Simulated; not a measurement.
## Collinear magnetic orders of CuAgO2

A self-consistent run ends on one state, which hangs on the start. Several orders of CuAgO2 are therefore started and their energies compared.

Program: an electronic-structure code. Level of theory: PBEsol with U = 6 eV on Cu d; plane-wave spin-polarised DFT, collinear, PAW, self-consistent single point; PAW set soft_1. Results are calculated unless marked as measured.

**1. The structure**

Symmetry: Pmmm, No. 47, orthorhombic system. Conventional cell: a = 2.816 Å, b = 3.354 Å, c = 5.404 Å, α = 90.00°, β = 90.00°, γ = 90.00°. Cu has 4 O at 1.88 Å nearest. Ag has 4 O at 2.23 Å nearest. O has 2 Cu at 1.88 Å and 2 Ag at 2.23 Å nearest. Farther neighbours and most contacts between anions are not listed.

Coordinates:

```cif
data_structure
_symmetry_space_group_name_H-M 'P 1'
_symmetry_Int_Tables_number 1
_cell_length_a 2.8164
_cell_length_b 3.3539
_cell_length_c 5.4042
_cell_angle_alpha 90.000
_cell_angle_beta 90.000
_cell_angle_gamma 90.000
_cell_volume 51.05
loop_
_atom_site_label
_atom_site_type_symbol
_atom_site_fract_x
_atom_site_fract_y
_atom_site_fract_z
_atom_site_occupancy
Cu1 Cu 0.50000 0.50000 0.50000 1
Ag2 Ag 0.00000 0.00000 0.00000 1
O3 O 0.00000 0.50000 0.27085 1
O4 O 0.00000 0.50000 0.72915 1
```

**2. Order 1, typed as ferro +**

The first start has every moment pointing the same way.

The input, input.yaml:

```yaml
crystal:
  lattice:
    - [2.81644281, 0.0, 0.0]
    - [0.0, 3.35389257, 0.0]
    - [0.0, 0.0, 5.40417723]
  atoms:
    - { symbol: Cu, position: [0.5, 0.5, 0.5], spin: 1.0 }
    - { symbol: Ag, position: [0.0, 0.0, 0.0] }
    - { symbol: O, position: [0.0, 0.5, 0.27084978] }
    - { symbol: O, position: [0.0, 0.5, 0.72915022] }
magnetization:
  spin_polarized: true
kpoints:
  mp_grid: { grid: [10, 8, 6] }
hamiltonian:
  xc: pbesol
  hubbard:
    sites: [{ species: Cu, l: d, u_eff: 6.0 }]
    projectors: ortho-atomic
  pseudopotentials: { kind: paw, paw: { folder: soft_1 }, xc_functional: pbe }
scf:
  occupations: { method: fermi_dirac, width: 0.05 }
checkpoint:
  write: ground.run
  compress: false
  write_wavefunctions: false
  write_every: 100000
```

Command:

```console
$ dft run input.yaml --threads 4 --pin off --max-ram 8192MiB --backend cpu --events-out ev --progress --plain --runs-dir out
```

Numbers of over 12 decimals in the logs are rounded to 6 here.

What it wrote:

```text
Engine: dft, aarch64-unknown-linux-gnu
Pseudopotentials: kind: paw
Pseudopotential: Cu, paw, valence charge 19, recommended cutoff 420 eV (normal), soft_1/Cu.paw
Pseudopotential: Ag, paw, valence charge 19, recommended cutoff 420 eV (normal), soft_1/Ag.paw
Pseudopotential: O, paw, valence charge 6, recommended cutoff 420 eV (normal), soft_1/O.paw
Functional definition: PBEsol
  exchange = pbesol_x
  correlation = pbesol_c
Crystal: 4 atoms, lattice volume = 51.048 Å³
Basis set: ecut = 420 eV, 1017 PW (Γ)
Bands: 31, of which v1, the nominal top of the filled ones, is band 25 counted from 1 (24 counted from 0)
Symmetry: 8 space group operations
Space group: Pmmm (ITA 47), of the structure as read, at distance tolerance 3.7e-5 Å
Magnetic group: BNS 47.249 (UNI 347), of the structure as read, at distance tolerance 3.7e-5 Å
k-points: 120 of 480
Non-local potential: Cu, projectors of the file, l = 0: 3, l = 1: 2, l = 2: 3, l = 3: 1
Non-local potential: Ag, projectors of the file, l = 0: 3, l = 1: 2, l = 2: 2, l = 3: 1
Non-local potential: O, projectors of the file, l = 0: 2, l = 1: 2, l = 2: 1
PAW form: soft (Blöchl's): semilocal exchange-correlation on the pseudo side does not see the compensation charge
PAW frozen core: Cu, regenerated for the run's functional, and the local potential with it (the file was generated under x = pbe(κ = 0.804, μ = 0.219515), c = pbe(β = 0.066725))
PAW frozen core: Ag, regenerated for the run's functional, and the local potential with it (the file was generated under x = pbe(κ = 0.804, μ = 0.219515), c = pbe(β = 0.066725))
PAW frozen core: O, regenerated for the run's functional, and the local potential with it (the file was generated under x = pbe(κ = 0.804, μ = 0.219515), c = pbe(β = 0.066725))
PAW one-centre angular grid: Cu, 590 points (default); XC on 64 Gauss nodes
PAW one-centre angular grid: Ag, 590 points (default); XC on 64 Gauss nodes
PAW one-centre angular grid: O, 110 points (default); XC on 64 Gauss nodes
Initial density: superposition of atomic densities (chi_scale 0.1, normalization cell, long waves kept (reshape's long-wave potential 0.10 eV rms))
Starting moments: Σ|m| = 1 μB on 1 of 4 sites
Initial wavefunctions: pseudopotential atomic-orbital guess
Functional: x = pbesol(κ = 0.804, μ = 0.123457), c = pbesol(β = 0.046)
SCF iter   1: F=—  HF=-15227.652295 eV  |F-HF|=—  |Δ(HF+E_count)|=         —  Δρ=7.50e-2 (↑7.50e-2 ↓6.08e-2)  dr2=2.42e0  dr2_m=1.42e0  M=0.250 μB ∫|m|=0.298 μB  β_m=0.30  ethr=3.10e-3  ⟨swp⟩=5.4  Hψ=26197  notcnv=0
preconditioner: auto → Kerker (q_TF=auto, 2.719 Å⁻¹)  [metal: Δε(μ)=0.016 eV  Ē_g=12.528 eV  σ=0.050 eV  W_gap=0.08  n_scr=16 (ndim 8)  ℏωp=30.3 eV  f_vac=0.038  D(μ)=1.49/eV (n_scr^D=10)]
spin=Collinear: Kerker preconditioning applied to the charge; magnetization (m = ρ↑ − ρ↓) channel mixes plain (no charge-response kernel on spin).
SCF iter   2: F=—  HF=-15227.532200 eV  |F-HF|=—  |Δ(HF+E_count)|=   1.20e-1  Δρ=5.13e-2 (↑5.13e-2 ↓3.63e-2)  dr2=6.70e-1  dr2_m=6.88e-1  M=0.260 μB ∫|m|=0.310 μB  β_m=0.30  ethr=3.10e-3  ⟨swp⟩=2.0  Hψ=10472  notcnv=0  defer=245
SCF iter   3: F=—  HF=-15227.663319 eV  |F-HF|=—  |Δ(HF+E_count)|=   1.31e-1  Δρ=3.08e-2 (↑3.08e-2 ↓2.49e-2)  dr2=1.16e-1  dr2_m=3.21e-1  M=0.287 μB ∫|m|=0.343 μB  β_m=0.30  ethr=1.34e-3  ⟨swp⟩=2.8  Hψ=11615  notcnv=0  defer=246
SCF iter   4: F=—  HF=-15227.746838 eV  |F-HF|=—  |Δ(HF+E_count)|=   8.35e-2  Δρ=2.67e-2 (↑2.67e-2 ↓1.22e-2)  dr2=2.01e-1  dr2_m=1.51e-1  M=0.278 μB ∫|m|=0.343 μB  β_m=0.30  ethr=2.33e-4  ⟨swp⟩=2.8  Hψ=14758  notcnv=0  defer=236
SCF iter   5: F=—  HF=-15227.756492 eV  |F-HF|=—  |Δ(HF+E_count)|=   9.65e-3  Δρ=1.44e-2 (↑1.44e-2 ↓1.19e-2)  dr2=3.74e-2  dr2_m=7.56e-2  M=0.287 μB ∫|m|=0.353 μB  β_m=0.30  ethr=2.33e-4  ⟨swp⟩=2.9  Hψ=12355  notcnv=0  defer=236
SCF iter   6: F=—  HF=-15227.772404 eV  |F-HF|=—  |Δ(HF+E_count)|=   1.59e-2  Δρ=9.34e-3 (↑9.34e-3 ↓8.14e-3)  dr2=1.57e-2  dr2_m=3.44e-2  M=0.295 μB ∫|m|=0.366 μB  β_m=0.30  ethr=7.47e-5  ⟨swp⟩=2.0  Hψ=8960  notcnv=0  defer=236
SCF iter   7: F=—  HF=-15227.791736 eV  |F-HF|=—  |Δ(HF+E_count)|=   1.93e-2  Δρ=1.38e-2 (↑2.87e-3 ↓1.38e-2)  dr2=7.05e-2  dr2_m=2.36e-2  M=0.297 μB ∫|m|=0.367 μB  β_m=0.30  ethr=3.14e-5  ⟨swp⟩=2.1  Hψ=13080  notcnv=0  defer=236
SCF iter   8: F=—  HF=-15227.786466 eV  |F-HF|=—  |Δ(HF+E_count)|=   5.27e-3  Δρ=6.81e-3 (↑2.49e-3 ↓6.81e-3)  dr2=1.06e-2  dr2_m=9.15e-3  M=0.299 μB ∫|m|=0.374 μB  β_m=1.00  ethr=3.14e-5  ⟨swp⟩=2.0  Hψ=10225  notcnv=0  defer=233
SCF iter   9: F=—  HF=-15227.785924 eV  |F-HF|=—  |Δ(HF+E_count)|=   5.42e-4  Δρ=2.58e-3 (↑9.46e-4 ↓2.58e-3)  dr2=4.32e-3  dr2_m=3.67e-4  M=0.301 μB ∫|m|=0.386 μB  β_m=1.00  ethr=2.12e-5  ⟨swp⟩=2.2  Hψ=10716  notcnv=0  defer=233
SCF iter  10: F=—  HF=-15227.789639 eV  |F-HF|=—  |Δ(HF+E_count)|=   3.72e-3  Δρ=3.34e-3 (↑1.96e-3 ↓3.34e-3)  dr2=9.67e-3  dr2_m=2.34e-4  M=0.304 μB ∫|m|=0.395 μB  β_m=1.00  ethr=8.65e-6  ⟨swp⟩=2.0  Hψ=10120  notcnv=0  defer=233
[...]
spin-set hold released at iteration 12 (site moments contracting): the magnetisation degrees of freedom join the quasi-Newton model from the next iteration; the mixer history was flushed
[...]
SCF iter  18: F=—  HF=-15227.796029 eV  |F-HF|=—  |Δ(HF+E_count)|=   1.01e-3  Δρ=2.89e-4 (↑2.89e-4 ↓1.78e-4)  dr2=2.68e-5  dr2_m=1.26e-5  M=0.395 μB ∫|m|=0.525 μB  β_m=0.65  ethr=1.23e-7  ⟨swp⟩=2.1  Hψ=13908  notcnv=0  defer=235
SCF iter  19: F=—  HF=-15227.796028 eV  |F-HF|=—  |Δ(HF+E_count)|=   5.35e-7  Δρ=9.83e-5 (↑9.65e-5 ↓9.83e-5)  dr2=8.45e-6  dr2_m=3.66e-6  M=0.393 μB ∫|m|=0.523 μB  β_m=0.81  ethr=5.37e-8  ⟨swp⟩=2.0  Hψ=12071  notcnv=0  defer=233
SCF iter  20: F=—  HF=-15227.796032 eV  |F-HF|=—  |Δ(HF+E_count)|=   3.97e-6  Δρ=5.27e-5 (↑3.58e-5 ↓5.27e-5)  dr2=4.18e-6  dr2_m=1.16e-7  M=0.395 μB ∫|m|=0.526 μB  β_m=0.79  ethr=1.69e-8  ⟨swp⟩=2.1  Hψ=10549  notcnv=0  defer=233
SCF iter  21: F=—  HF=-15227.796032 eV  |F-HF|=—  |Δ(HF+E_count)|=   5.44e-7  Δρ=3.26e-5 (↑3.26e-5 ↓1.70e-5)  dr2=1.75e-6  dr2_m=1.17e-7  M=0.396 μB ∫|m|=0.526 μB  β_m=0.86  ethr=8.36e-9  ⟨swp⟩=2.4  Hψ=10986  notcnv=0  defer=233
SCF iter  22: F=—  HF=-15227.796032 eV  |F-HF|=—  |Δ(HF+E_count)|=   3.06e-8  Δρ=2.20e-5 (↑1.00e-5 ↓2.20e-5)  dr2=7.18e-7  dr2_m=2.95e-8  M=0.395 μB ∫|m|=0.526 μB  β_m=0.84  ethr=3.51e-9  ⟨swp⟩=2.2  Hψ=10274  notcnv=0  defer=233
iter 23 did not close the SCF: its close was put off for a magnetic moment that had not settled (scf_convergence_deferred on its scf_iter line)
SCF iter  23: F=-15227.796032 eV  HF=-15227.796032 eV  |F-HF|=3.41e-8  |Δ(HF+E_count)|=   7.98e-8  Δρ=1.14e-5 (↑7.41e-6 ↓1.14e-5)  dr2=9.49e-8  dr2_m=9.41e-9  M=0.395 μB ∫|m|=0.526 μB  β_m=0.92  ethr=2.00e-10  ⟨swp⟩=1.1  Hψ=18710  notcnv=0
iter 24 did not close the SCF: its close was put off for a magnetic moment that had not settled (scf_convergence_deferred on its scf_iter line)
SCF iter  24: F=-15227.796032 eV  HF=-15227.796032 eV  |F-HF|=1.54e-8  |Δ(HF+E_count)|=   1.12e-9  Δρ=5.84e-6 (↑2.23e-6 ↓5.84e-6)  dr2=2.05e-8  dr2_m=4.40e-9  M=0.395 μB ∫|m|=0.526 μB  β_m=0.92  ethr=1.90e-10  ⟨swp⟩=1.0  Hψ=19105  notcnv=0
SCF iter  25: F=-15227.796032 eV  HF=-15227.796032 eV  |F-HF|=7.88e-9  |Δ(HF+E_count)|=   6.86e-9  Δρ=2.72e-6 (↑1.54e-6 ↓2.72e-6)  dr2=5.79e-9  dr2_m=5.38e-10  M=0.395 μB ∫|m|=0.526 μB  ethr=4.10e-11  ⟨swp⟩=1.0  Hψ=21616  notcnv=0
SCF 1 converged in 25 iterations: F = -15227.796032 eV  dr2 = 5.79e-9
  greatest PAW one-centre occupation: 1.001 electrons in one spin orbital (limit 2), on the Ag atom at site 1 (counted from 0), in its partial waves of l = 0
SCF converged after 25 iterations
Magnetization: 0.3949 μB (25.1975 up, 24.8025 down)
Absolute magnetization: 0.5212 μB (∫|ρ↑−ρ↓|, with the PAW one-centre terms)
Spin contamination: 0.0921 ħ² per cell (⟨S²⟩ above its minimum at these occupations)
Per-site moments (μB) at R_I (Å): [(0.337036, 0.773550), (-0.037264, 0.918183), (0.034856, 0.773550), (0.034856, 0.773550)]
Free energy (F): -15227.796032 eV
Harris-Foulkes:  -15227.796032 eV  (|F-HF|=7.88e-9)
Internal energy: -15227.781267 eV  (E = F + TS)
E sigma→0 (E₀):  -15227.788649 eV
Entropy (-TS):   -0.014765 eV (-3.691 meV/atom)
Fermi energy:    10.326510 eV
--- Per-component energies (eV) ---
  E_band       = -831.481960
  E_kinetic    = 1057.451057
  E_local      = -8626.869318  (includes V_loc(G=0)·N_el)
  E_nonlocal   = 1030.225275
  E_hartree    = 3757.284482
  E_xc         = -364.608414
  E_vxc        = -466.669067  (∫ρ·V_xc dr)
  E_hubbard    = 1.217582  (on-site DFT+U / exact-exchange correction)
  E_vhub       = -25.824946  (the Hubbard potential's part of the band-sum identity)
  E_paw        = -5974.107709  (= ΣΔE_a)
  E_vpaw       = -1314.359433  (= ΣTr[D̂ρ^β])
  E_aug_tail   = 0.002614  (compensation charges beyond the density's cutoff)
  E_ewald      = -6108.976353
  E_core_change = 0.599519  (= ΣΔE_core)
  E_smearing   = -0.014765  (= −TS)
  E_closure    = 0.000000  (closes the sum)
  Σ components = -15227.796032   (vs F -15227.796032, Δ=0.00e0)
Occupation matrices written to <dir>
```

Run time: 12 s. Hardware: 4 threads of Arm Neoverse V1, shared host; peak memory 0.58 GiB; 44 s of CPU time.

Reading the cycles: dr2 is the Hartree energy of the density residual (eV), the measure of convergence; HF is the Harris–Foulkes estimate of the energy, which meets the free energy F at convergence.

Site moment by atom:

| atom | site moment (μB) |
| --- | --- |
| Cu1 | 0.337 |
| Ag2 | -0.037 |
| O3 | 0.035 |
| O4 | 0.035 |

The run ends ferromagnetic, with moments up to 0.337 μB.

**3. Order 2, typed as antiferro q=(1/2,1/2,1/2) +−**

Wavevectors q are in fractions of the reciprocal vectors of the first cell as typed.

Now an order with opposed moments, at the same cutoff and smearing.

The shells start from the occupation matrices of the lowest run so far, in the hope that the orders share one orbital state.

This order needs a doubled cell of 8 atoms.

The input, input.yaml:

```yaml
crystal:
  lattice:
    - [5.63288562, 0.0, 0.0]
    - [2.81644281, 3.35389257, 0.0]
    - [2.81644281, 0.0, 5.40417723]
  atoms:
    - { symbol: Cu, position: [0.75, 0.5, 0.5], spin: 1.0 }
    - { symbol: Cu, position: [0.25, 0.5, 0.5], spin: -1.0 }
    - { symbol: Ag, position: [0.0, 0.0, 0.0] }
    - { symbol: Ag, position: [0.5, 0.0, 0.0] }
    - { symbol: O, position: [0.61457511, 0.5, 0.27084978] }
    - { symbol: O, position: [0.11457511, 0.5, 0.27084978] }
    - { symbol: O, position: [0.38542489, 0.5, 0.72915022] }
    - { symbol: O, position: [0.88542489, 0.5, 0.72915022] }
magnetization:
  spin_polarized: true
kpoints:
  mp_grid: { grid: [8, 8, 8] }
hamiltonian:
  xc: pbesol
  hubbard:
    occupation_matrices:
      a0_more:
        matrix:
          - [0.9939, 0.0, 0.0, -0.0061, 0.0]
          - [0.0, 0.8965, 0.0, 0.0, 0.0]
          - [0.0, 0.0, 0.9948, 0.0, 0.0]
          - [-0.0061, 0.0, 0.0, 0.9821, 0.0]
          - [0.0, 0.0, 0.0, 0.0, 0.9934]
      a0_less:
        matrix:
          - [0.9936, 0.0, 0.0, -0.0067, 0.0]
          - [0.0, 0.5972, 0.0, 0.0, 0.0]
          - [0.0, 0.0, 0.9947, 0.0, 0.0]
          - [-0.0067, 0.0, 0.0, 0.9807, 0.0]
          - [0.0, 0.0, 0.0, 0.0, 0.9933]
    sites:
      - { site: 0, l: d, u_eff: 6.0, starting_ns: [{ spin: up, occupation_matrix: a0_more }, { spin: down, occupation_matrix: a0_less }] }
      - { site: 1, l: d, u_eff: 6.0, starting_ns: [{ spin: up, occupation_matrix: a0_less }, { spin: down, occupation_matrix: a0_more }] }
    projectors: ortho-atomic
  pseudopotentials: { kind: paw, paw: { folder: soft_1 }, xc_functional: pbe }
scf:
  occupations: { method: fermi_dirac, width: 0.05 }
  lower_state_search: "off"
checkpoint:
  write: ground.run
  compress: false
  write_wavefunctions: false
  write_every: 100000
```

What it wrote:

```text
[...]
Crystal: 8 atoms, lattice volume = 102.096 Å³
Basis set: ecut = 420 eV, 2025 PW (Γ)
Bands: 62, of which v1, the nominal top of the filled ones, is band 50 counted from 1 (49 counted from 0)
Symmetry: 8 space group operations
[...]
k-points: 95 of 512
[...]
Starting moments: Σ|m| = 2 μB on 2 of 8 sites
Starting magnetic order: antiferromagnet; a translation exchanges its spin sublattices: spin-degenerate at every k-point
[...]
SCF iter   1: F=—  HF=-30456.045410 eV  |F-HF|=—  |Δ(HF+E_count)|=         —  Δρ=6.71e-2 (↑6.71e-2 ↓6.71e-2)  dr2=6.53e0  dr2_m=2.12e0  M=0.000 μB ∫|m|=0.798 μB  β_m=0.30  ethr=3.10e-3  ⟨swp⟩=5.1  Hψ=18869  notcnv=0  defer=23
[...]
SCF iter  18: F=-30455.579447 eV  HF=-30455.579447 eV  |F-HF|=2.58e-8  |Δ(HF+E_count)|=   1.69e-7  Δρ=3.62e-6 (↑3.62e-6 ↓3.62e-6)  dr2=4.85e-8  dr2_m=1.12e-9  M=0.000 μB ∫|m|=0.799 μB  ethr=1.00e-10  ⟨swp⟩=1.1  Hψ=14454  notcnv=0
SCF 1 converged in 18 iterations: F = -30455.579447 eV  dr2 = 4.85e-8
[...]
SCF converged after 18 iterations
Magnetization: 0.0000 μB (50.0000 up, 50.0000 down)
Absolute magnetization: 0.7940 μB (∫|ρ↑−ρ↓|, with the PAW one-centre terms)
[...]
Per-site moments (μB) at R_I (Å): [(0.296660, 0.773550), (-0.296660, 0.773550), (3.2233684171332997e-18, 0.918183), (-3.2233684171332828e-18, 0.918183), (2.9208234225037895e-17, 0.773550), (-2.6815173105769042e-17, 0.773550), (-1.0236559637666496e-17, 0.773550), (4.854998052627393e-18, 0.773550)]
Free energy (F): -30455.579447 eV
[...]
Internal energy: -30455.548780 eV  (E = F + TS)
E sigma→0 (E₀):  -30455.564114 eV
Entropy (-TS):   -0.030667 eV (-3.833 meV/atom)
Fermi energy:    10.291584 eV
[...]
--- Specified on-site occupations, and those of the state reported ---
  electrons in the specified blocks: 18.8404 specified, 18.8673 found
  site 0 (l=d) ↓: largest change of an orbital's occupation 0.0263; electrons 4.5595 specified, 4.5850 found; spectral distance 0.0263
  site 1 (l=d) ↑: largest change of an orbital's occupation 0.0263; electrons 4.5595 specified, 4.5850 found; spectral distance 0.0263
[...]
Occupation matrices written to <dir>
```

It took 17 s on 4 threads; peak memory 1.1 GiB.

Site moment by atom:

```csv
atom,site moment (μB)
Cu1,0.297
Cu2,-0.297
Ag3,0.000
Ag4,0.000
O5,0.000
O6,0.000
O7,0.000
O8,0.000
```

The run ends antiferromagnetic, with moments up to 0.297 μB, 1.58 meV an atom above the first run in free energy.

**4. Start 3: antiferro q=(0,1/2,0) +−**

The density is converged from the given moments; the state reached depends on that start.

The shells start from the occupation matrices of the lowest run so far, in the hope that the orders share one orbital state.

The cell is doubled to 8 atoms to hold this order.

This run holds the same structure in another cell (a 5.633 → 2.816 Å, b 4.380 → 6.708 Å, c 6.094 → 5.404 Å, α 72.7 → 90.0°, β 62.5 → 90.0°, γ 50.0 → 90.0°).

input.yaml, the sections that differ from step 3:

```yaml
crystal:
  lattice:
    - [2.81644281, 0.0, 0.0]
    - [0.0, 6.70778514, 0.0]
    - [0.0, 0.0, 5.40417723]
  atoms:
    - { symbol: Cu, position: [0.5, 0.25, 0.5], spin: 1.0 }
    - { symbol: Cu, position: [0.5, 0.75, 0.5], spin: -1.0 }
    - { symbol: Ag, position: [0.0, 0.0, 0.0] }
    - { symbol: Ag, position: [0.0, 0.5, 0.0] }
    - { symbol: O, position: [0.0, 0.25, 0.27084978] }
    - { symbol: O, position: [0.0, 0.75, 0.27084978] }
    - { symbol: O, position: [0.0, 0.25, 0.72915022] }
    - { symbol: O, position: [0.0, 0.75, 0.72915022] }
kpoints:
  mp_grid: { grid: [10, 4, 6] }
# magnetization, hamiltonian, scf, checkpoint: as in step 3
```

What it wrote:

```text
[...]
Crystal: 8 atoms, lattice volume = 102.096 Å³
Basis set: ecut = 420 eV, 2005 PW (Γ)
Bands: 62, of which v1, the nominal top of the filled ones, is band 50 counted from 1 (49 counted from 0)
Symmetry: 8 space group operations
[...]
k-points: 72 of 240
[...]
Starting moments: Σ|m| = 2 μB on 2 of 8 sites
[...]
Free energy (F): -30455.590916 eV
[...]
Internal energy: -30455.564793 eV  (E = F + TS)
E sigma→0 (E₀):  -30455.577854 eV
Entropy (-TS):   -0.026123 eV (-3.265 meV/atom)
Fermi energy:    10.340139 eV
[...]
--- Specified on-site occupations, and those of the state reported ---
  electrons in the specified blocks: 18.8404 specified, 18.8469 found
[...]
Occupation matrices written to <dir>
[key lines of the parts left out:]
SCF converged after 21 iterations
Magnetization: -0.0000 μB (50.0000 up, 50.0000 down)
```

Wall time 26 s (4 threads); peak memory 0.99 GiB; 1.7 min of CPU time.

Site moment by atom:

```
atom  site moment (μB)
 Cu1             0.315
 Cu2            -0.315
 Ag3             0.000
 Ag4             0.000
  O5             0.053
  O6            -0.053
  O7             0.053
  O8            -0.053
```

The run ends antiferromagnetic, with moments up to 0.315 μB, 0.143 meV an atom above the first run in free energy.

**5. Order 4, typed as antiferro q=(0,1/2,1/2) +−**

A self-consistent run from these starting moments shows which magnetic state they lead to.

To compare like with like, the orbital state of the lowest run so far is carried over.

The cell is doubled to 8 atoms to hold this order.

This run holds the same structure in another cell (c 5.404 → 6.360 Å, α 90.0 → 58.2°).

input.yaml, the sections that differ from step 4:

```yaml
crystal:
  lattice:
    - [2.81644281, 0.0, 0.0]
    - [0.0, 6.70778514, 0.0]
    - [0.0, 3.35389257, 5.40417723]
  atoms:
    - { symbol: Cu, position: [0.5, 0.0, 0.5], spin: 1.0 }
    - { symbol: Cu, position: [0.5, 0.5, 0.5], spin: -1.0 }
    - { symbol: Ag, position: [0.0, 0.0, 0.0] }
    - { symbol: Ag, position: [0.0, 0.5, 0.0] }
    - { symbol: O, position: [0.0, 0.11457511, 0.27084978] }
    - { symbol: O, position: [0.0, 0.61457511, 0.27084978] }
    - { symbol: O, position: [0.0, 0.88542489, 0.72915022] }
    - { symbol: O, position: [0.0, 0.38542489, 0.72915022] }
kpoints:
  mp_grid: { grid: [9, 5, 5] }
# magnetization, hamiltonian, scf, checkpoint: as in step 4
```

What it wrote:

```text
[...]
Crystal: 8 atoms, lattice volume = 102.096 Å³
Basis set: ecut = 420 eV, 2025 PW (Γ)
Bands: 62, of which v1, the nominal top of the filled ones, is band 50 counted from 1 (49 counted from 0)
Symmetry: 8 space group operations
[...]
k-points: 45 of 225
[...]
Starting moments: Σ|m| = 2 μB on 2 of 8 sites
[...]
Free energy (F): -30455.583786 eV
[...]
Internal energy: -30455.557910 eV  (E = F + TS)
E sigma→0 (E₀):  -30455.570848 eV
Entropy (-TS):   -0.025876 eV (-3.235 meV/atom)
Fermi energy:    10.320688 eV
[...]
--- Specified on-site occupations, and those of the state reported ---
  electrons in the specified blocks: 18.8404 specified, 18.8754 found
[...]
Occupation matrices written to <dir>
[key lines of the parts left out:]
SCF converged after 23 iterations
Magnetization: 0.0000 μB (50.0000 up, 50.0000 down)
```

It took 17 s on 4 threads; peak memory 0.78 GiB; 67 s of CPU time.

The run ends antiferromagnetic, with moments up to 0.260 μB, 1.03 meV an atom above the first run in free energy.

(Part 1 of 2 ends here.)

[Logs and program files are shortened in this print: banners, set-up blocks, solver, clock and traceback lines can be left out without a mark of their own.]

[Logs are printed without paths, hosts, clocks, repeated set-up lines and the standing remarks that a program may print on its own settings, such as how far it seeks lower states.]

[Hosts, paths, dates, database ids (printed as entryN), source tags and the programs' standing remarks are cut or masked in the printed files.]

[Where a cell is said to come from a database of computed structures, the database is the Materials Project.]
